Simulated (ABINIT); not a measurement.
# A GW chain in ABINIT: Li2O (Fm-3m)

Aim: the G0W0 gap of Li2O (Fm-3m) on LDA, step by step.

Main program and level: ABINIT 10.8.3; LDA and many-body steps on it, plane waves.

### 1. The structure

Symmetry: Fm-3m, No. 225, cubic system. Conventional cell: a = 4.610 Å, b = 4.610 Å, c = 4.610 Å, α = 90.00°, β = 90.00°, γ = 90.00°. Nearest to Li lie 4 O at 2.00 Å. Nearest to O lie 8 Li at 2.00 Å. Farther neighbours and most contacts between anions are not listed.

Coordinates:

```cif
data_structure
_symmetry_space_group_name_H-M 'Fm-3m'
_symmetry_Int_Tables_number 225
_cell_length_a 4.6100
_cell_length_b 4.6100
_cell_length_c 4.6100
_cell_angle_alpha 90.000
_cell_angle_beta 90.000
_cell_angle_gamma 90.000
_cell_volume 97.97
loop_
_atom_site_label
_atom_site_type_symbol
_atom_site_symmetry_multiplicity
_atom_site_Wyckoff_symbol
_atom_site_fract_x
_atom_site_fract_y
_atom_site_fract_z
_atom_site_occupancy
Li1 Li 8 c 0.25000 0.75000 0.75000 1
O1 O 4 a 0.00000 0.00000 0.00000 1
```

The cell and positions come from the Crystallography Open Database and are kept as given unless a step says otherwise.

### 2. Ground state

This step: ABINIT 10.8.3; DFT, LDA, plane waves, norm-conserving pseudopotentials.

The ground-state density comes first.

Contents of run.abi:

```
acell 3*1.0 Angstrom
rprim 
  -0.000000000000 2.305000000000 2.305000000000
  2.305000000000 0.000000000000 2.305000000000
  2.305000000000 2.305000000000 -0.000000000000
ntypat 2
znucl 3 8
natom 3
typat 1 1 2
xred 
  0.250000000000 0.250000000000 0.250000000000
  0.750000000000 0.750000000000 0.750000000000
  0.000000000000 0.000000000000 0.000000000000
pp_dirpath "pseudos"
pseudos "Li.upf, O.upf"
ecut 36
ngkpt 8 8 8
nshiftk 1
shiftk 0 0 0
kptopt 1
chksymbreak 0
nband 11
occopt 1
tolvrs 1e-10
nstep 60
prtwf 0
optforces 0
optstress 0
indata_prefix "in"
outdata_prefix "out"
tmpdata_prefix "tmp"
```

Run with:

```
> OMP_NUM_THREADS=1 mpirun -n 4 abinit run.abi > log
```

Numbers of over 12 decimals in the logs are rounded to 6 here.

Output:

```text
.Version 10.8.3 of ABINIT. v10.8.2 released Aug 2026.

 Symmetries : space group Fm -3 m (#225); Bravais cF (face-center cubic)
================================================================================
 Values of the parameters that define the memory need of the present run
     intxc =       0    ionmov =       0      iscf =       7    lmnmax =       5
     lnmax =       5     mgfft =      36  mpssoang =       3    mqgrid =    3001
     natom =       3  nloc_mem =       1    nspden =       1   nspinor =       1
    nsppol =       1      nsym =      48    n1xccc =    2501    ntypat =       2
    occopt =       1   xclevel =       1
-    mband =          11        mffmem =           1         mkmem =           8
       mpw =        1727          nfft =       46656          nkpt =          29
================================================================================
  Rough estimation (10% accuracy) of disk space for files :
================================================================================

--------------------------------------------------------------------------------
------------- Echo of variables that govern the present computation ------------
--------------------------------------------------------------------------------
 -outvars: echo values of preprocessed input variables --------
            acell      1.8897261259E+00  1.8897261259E+00  1.8897261259E+00 Bohr

      chksymbreak           0
             ecut      3.60000000E+01 Hartree
-          fftalg         312

              ixc       -1012
              kpt      0.00000000E+00  0.00000000E+00  0.00000000E+00
                       1.25000000E-01  0.00000000E+00  0.00000000E+00
                       2.50000000E-01  0.00000000E+00  0.00000000E+00
                       3.75000000E-01  0.00000000E+00  0.00000000E+00
                       5.00000000E-01  0.00000000E+00  0.00000000E+00
                       1.25000000E-01  1.25000000E-01  0.00000000E+00
                       2.50000000E-01  1.25000000E-01  0.00000000E+00
                       3.75000000E-01  1.25000000E-01  0.00000000E+00
                       5.00000000E-01  1.25000000E-01  0.00000000E+00
   [... 18 further rows ...]
                      -3.75000000E-01  5.00000000E-01  1.25000000E-01
                      -2.50000000E-01  5.00000000E-01  2.50000000E-01
         kptrlatt        8    0    0      0    8    0      0    0    8
          kptrlen      4.92804633E+01
P           mkmem           8
            natom           3
            nband          11
            ngfft          36      36      36
             nkpt          29
            nstep          60
             nsym          48
           ntypat           2
              occ      2.000000  2.000000  2.000000  2.000000  2.000000  2.000000
                       0.000000  0.000000  0.000000  0.000000  0.000000
        optforces           0
        optstress           0
            prtwf           0
            rprim     -0.0000000000E+00  2.3050000000E+00  2.3050000000E+00
[...]
spgroup         225

           tolvrs      1.00000000E-10

             xred      2.5000000000E-01  2.5000000000E-01  2.5000000000E-01
[...]
znucl        3.00000    8.00000

================================================================================

 chkinp: Checking input parameters for consistency.

================================================================================
== DATASET  1 ==================================================================
-   mpi_nproc: 4, omp_nthreads: 1 (-1 if OMP is not activated)

--- !DatasetInfo
iteration_state: {dtset: 1, }
dimensions: {natom: 3, nkpt: 29, mband: 11, nsppol: 1, nspinor: 1, nspden: 1, mpw: 1727, }
cutoff_energies: {ecut:  36.0, pawecutdg:  -1.0, }
electrons: {nelect:   1.20000000E+01, charge:   0.00000000E+00, occopt:   1.00000000E+00, tsmear:   1.00000000E-02, }

 Real(R)+Recip(G) space primitive vectors, cartesian coordinates (Bohr,Bohr^-1):
 R(1)=  0.0000000  4.3558187  4.3558187  G(1)= -0.1147890  0.1147890  0.1147890
 R(2)=  4.3558187  0.0000000  4.3558187  G(2)=  0.1147890 -0.1147890  0.1147890
 R(3)=  4.3558187  4.3558187  0.0000000  G(3)=  0.1147890  0.1147890 -0.1147890
 Unit cell volume ucvol=  1.6528726E+02 bohr^3
 Angles (23,13,12)=  6.00000000E+01  6.00000000E+01  6.00000000E+01 degrees

 getcut: wavevector=  0.0000  0.0000  0.0000  ngfft=  36  36  36
         ecut(hartree)=     36.000   => boxcut(ratio)=   2.16372

--- Pseudopotential description ------------------------------------------------
- Li Generated using ONCVPSP code by D. R. Hamann
-  3.00000   3.00000  180309                  znucl, zion, pspdat
12 -1012 1 -1 1944                            pspcod,pspxc,lmax,lloc,mmax
     nproj     2     2     0
  pspatm : epsatm=    2.61415252
         --- l  ekb(1:nproj) -->
[...]
pspatm: atomic psp has been read  and splines computed

- O Generated using ONCVPSP code by D. R. Hamann
-  8.00000   6.00000  201201                  znucl, zion, pspdat
12 -1012 2 -1 926                             pspcod,pspxc,lmax,lloc,mmax
     nproj     2     2     1
  pspatm : epsatm=    6.27558587
         --- l  ekb(1:nproj) -->
[...]
2   -1.033686
 pspatm: atomic psp has been read  and splines computed

   1.38046691E+02                                ecore*ucvol(ha*bohr**3)
--------------------------------------------------------------------------------

_setup2: Arith. and geom. avg. npw (full set) are    1705.467    1705.452

================================================================================

--- !BeginCycle
iteration_state: {dtset: 1, }
solver: {iscf: 7, nstep: 60, nline: 4, wfoptalg: 0, }
tolerances: {tolvrs: 1.00E-10, }

     iter   Etot(hartree)      deltaE(h)  residm     vres2
 ETOT  1  -30.744148941522    -3.074E+01 7.403E-02 5.212E+02
 ETOT  2  -30.672661218370     7.149E-02 1.105E-03 7.470E+02
 ETOT  3  -30.872519827774    -1.999E-01 5.577E-03 1.154E+01
 ETOT  4  -30.875203280460    -2.683E-03 2.803E-04 7.793E-02
 ETOT  5  -30.875220786895    -1.751E-05 7.702E-06 7.058E-03
 ETOT  6  -30.875222593706    -1.807E-06 1.104E-05 2.499E-05
 ETOT  7  -30.875222598582    -4.876E-09 2.516E-07 2.886E-06
 ETOT  8  -30.875222598908    -3.264E-10 4.313E-07 3.584E-08
 ETOT  9  -30.875222598922    -1.377E-11 9.662E-09 3.254E-10
 ETOT 10  -30.875222598923    -1.062E-12 1.786E-08 1.368E-12

 At SCF step   10       vres2   =  1.37E-12 < tolvrs=  1.00E-10 =>converged.

--- !ResultsGS
iteration_state: {dtset: 1, }
comment   : Summary of ground state results
lattice_vectors:
- [ -0.0000000,   4.3558187,   4.3558187, ]
- [  4.3558187,   0.0000000,   4.3558187, ]
- [  4.3558187,   4.3558187,  -0.0000000, ]
lattice_lengths: [   6.16006,    6.16006,    6.16006, ]
lattice_angles: [ 60.000,  60.000,  60.000, ] # degrees, (23, 13, 12)
lattice_volume:   1.6528726E+02
convergence: {deltae: -1.062E-12, res2:  1.368E-12, residm:  1.786E-08, diffor:  0.000E+00, }
etotal    :  -3.08752226E+01
entropy   :   0.00000000E+00
fermie    :   2.11466889E-02
cartesian_stress_tensor: null
pressure_GPa: null
xred      :
- [  2.5000E-01,   2.5000E-01,   2.5000E-01, Li]
- [  7.5000E-01,   7.5000E-01,   7.5000E-01, Li]
- [  0.0000E+00,   0.0000E+00,   0.0000E+00,  O]
cartesian_forces: null
force_length_stats: {min: null, max: null, mean: null, }

 Integrated electronic density in atomic spheres:
 ------------------------------------------------
 Atom  Sphere_radius  Integrated_density
[...]
3        2.00000          6.17558120
================================================================================

 ----iterations are completed or convergence reached----

 Mean square residual over all n,k,spin=   78.801E-12; max=  17.861E-09
 reduced coordinates (array xred) for    3 atoms
       0.250000000000      0.250000000000      0.250000000000
       0.750000000000      0.750000000000      0.750000000000
       0.000000000000      0.000000000000      0.000000000000
 rms dE/dt=  0.0000E+00; max dE/dt=  0.0000E+00; dE/dt below (all hartree)
    1       0.000000000000      0.000000000000      0.000000000000
    2       0.000000000000      0.000000000000      0.000000000000
    3       0.000000000000      0.000000000000      0.000000000000

 cartesian coordinates (angstrom) at end:
    1      1.152500     1.152500     1.152500
    2      3.457500     3.457500     3.457500
    3      0.000000     0.000000     0.000000
 length scales=  1.889726125908  1.889726125908  1.889726125908 bohr
              =  1.000000000000  1.000000000000  1.000000000000 angstroms
 prteigrs : about to open file out_EIG
 Fermi (or HOMO) energy (hartree) =   0.02115   Average Vxc (hartree)=  -0.37565
 Eigenvalues (hartree) for nkpt=  29  k points:
 kpt#   1, nband= 11, wtk=  0.00195, kpt=  0.0000  0.0000  0.0000 (reduced coord)
  -1.51679   -1.50300   -0.53255    0.02115    0.02115    0.02115    0.21616    0.44960
   0.44960    0.44960    0.71287
 prteigrs : prtvol=0 or 1, do not print more k-points.

--- !EnergyTerms
iteration_state     : {dtset: 1, }
comment             : Components of total free energy in Hartree
kinetic             :  2.14992211772524E+01
hartree             :  7.38413582422010E+00
xc                  : -7.41466230738813E+00
Ewald energy        : -1.86496015240044E+01
psp_core            :  8.35192554418203E-01
local_psp           : -2.28441399783778E+01
non_local_psp       : -1.16853683450434E+01
total_energy        : -3.08752225989230E+01
total_energy_eV     : -8.40157607569936E+02
band_energy         : -7.23516928893248E+00

== END DATASET(S) ==============================================================
================================================================================

 -outvars: echo values of variables after computation  --------
           etotal     -3.0875222599E+01
            nband          11
             nkpt          29
          spgroup         225
 [... the other variables as echoed above ...]

 Calculation completed.
```

Wall time 6.8 s (4 MPI ranks of Arm Neoverse V1, shared host); peak memory 0.27 GiB; 27 s of CPU time.

This step gave:

```yaml
total_energy: -840.1576 eV
gap: 4.840 eV
k_of_the_valence_top: 0, 0, 0
k_of_the_conduction_bottom: 0.5, 0.5, 0
least_direct_gap: 5.306 eV
```

The gap is indirect, with the least direct gap 0.47 eV higher.

(Part 1 of 3 ends here.)

[Paths, hosts, dates, memory and timing lines, banners, echoed tables and standing remarks are left out of the program output.]

[Logs are printed without paths, hosts, clocks, repeated set-up lines and the standing remarks that a program may print on its own settings, such as how far it seeks lower states.]

[Runs of the session that timed out or met a known fault of the program may be left out.]

[Hosts, paths, dates, database ids (printed as entryN), source tags and the programs' standing remarks are cut or masked in the printed files.]

[G0W0 gaps are taken among the corrected bands and points alone; a level outside them can change the order at an edge.]

[Where the unnamed code stands beside ABINIT at settings called matched, ABINIT's density can come from a denser mesh and the files from another edition; pairs whose starting gaps differed by over 0.03 eV were left out, so agreement reads better than it is.]
